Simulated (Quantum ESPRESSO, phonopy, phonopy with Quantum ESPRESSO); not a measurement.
Entries from a set of simulations; values are calculated unless marked as measured.

```
Grüneisen parameters and expansion of CaO (Fm-3m)
1.0
     0.00000    2.35453    2.35453
     2.35453    0.00000    2.35453
     2.35453    2.35453    0.00000
Ca O
1 1
Direct
  0.00000 0.00000 0.00000
  0.50000 0.50000 0.50000
# method: DFT LDA, scalar-relativistic, plane waves, GBRV ultrasoft pseudopotentials
# program: Quantum ESPRESSO 7.5, phonopy with Quantum ESPRESSO 4.10.0 / 7.5 and phonopy 4.10.0
# settings of one run: cutoff 45 Ry, 6×6×6 k-mesh, fixed occupations, 2×2×2 supercell, supercell k mesh 3×3×3, displacement 0.02 Å
# notes: The printed pressures lie 0.11 GPa below −dE/dV of the same runs on average, in a series that spans 9.9 GPa: energy and stress disagree, as they do when the basis is incomplete, so the pressures are not converged.
# volume expansion coefficient at 300 K: 35.03 1e-6/K
# isothermal bulk modulus at 300 K: 120.5 GPa
# C_P at 300 K: 21.36 J/mol-atom/K
# Grüneisen parameter at 300 K: 1.605
# mean mode Grüneisen parameter at 300 K: 1.55
```

Measured cost of this study's runs, whether or not they are used above (LDA, CaO, cutoff 45 Ry), on shared hosts:

| program | run | atoms | k-mesh | supercell | hardware | runs | wall time |
| --- | --- | --- | --- | --- | --- | --- | --- |
| Quantum ESPRESSO's pw.x | SCF | 2 | 6×6×6 | – | 8 MPI ranks of Arm Neoverse V2 | 1 | 1.3 s |
| Quantum ESPRESSO's pw.x | cell relaxation | 2 | 8×8×8 | – | 8 MPI ranks of Arm Neoverse V2 | 1 | 6.2 s |
| Quantum ESPRESSO's pw.x | SCF | 2 | 8×8×8 | – | 8 MPI ranks of Arm Neoverse V2 | 6 | 1.9 s each |
| Quantum ESPRESSO's ph.x | phonons by linear response | 2 | 8×8×8 | – | 8 MPI ranks of Arm Neoverse V2 | 6 | 19 to 20 s each |
| Quantum ESPRESSO's pw.x | SCF | 16 in the unit cell | 3×3×3 | 2×2×2 | 4 MPI ranks of Arm Neoverse V2 | 7 | 45 to 51 s each |

Each time is that of one step. Some steps read the files of earlier runs, which need not all be listed here.

[Logs are printed without paths, hosts, clocks, repeated set-up lines and the standing remarks that a program may print on its own settings, such as how far it seeks lower states.]

[Hosts, paths, dates, database ids (printed as entryN), source tags and the programs' standing remarks are cut or masked in the printed files.]

[A step with changed settings may run another functional than the one named; its input shows which.]
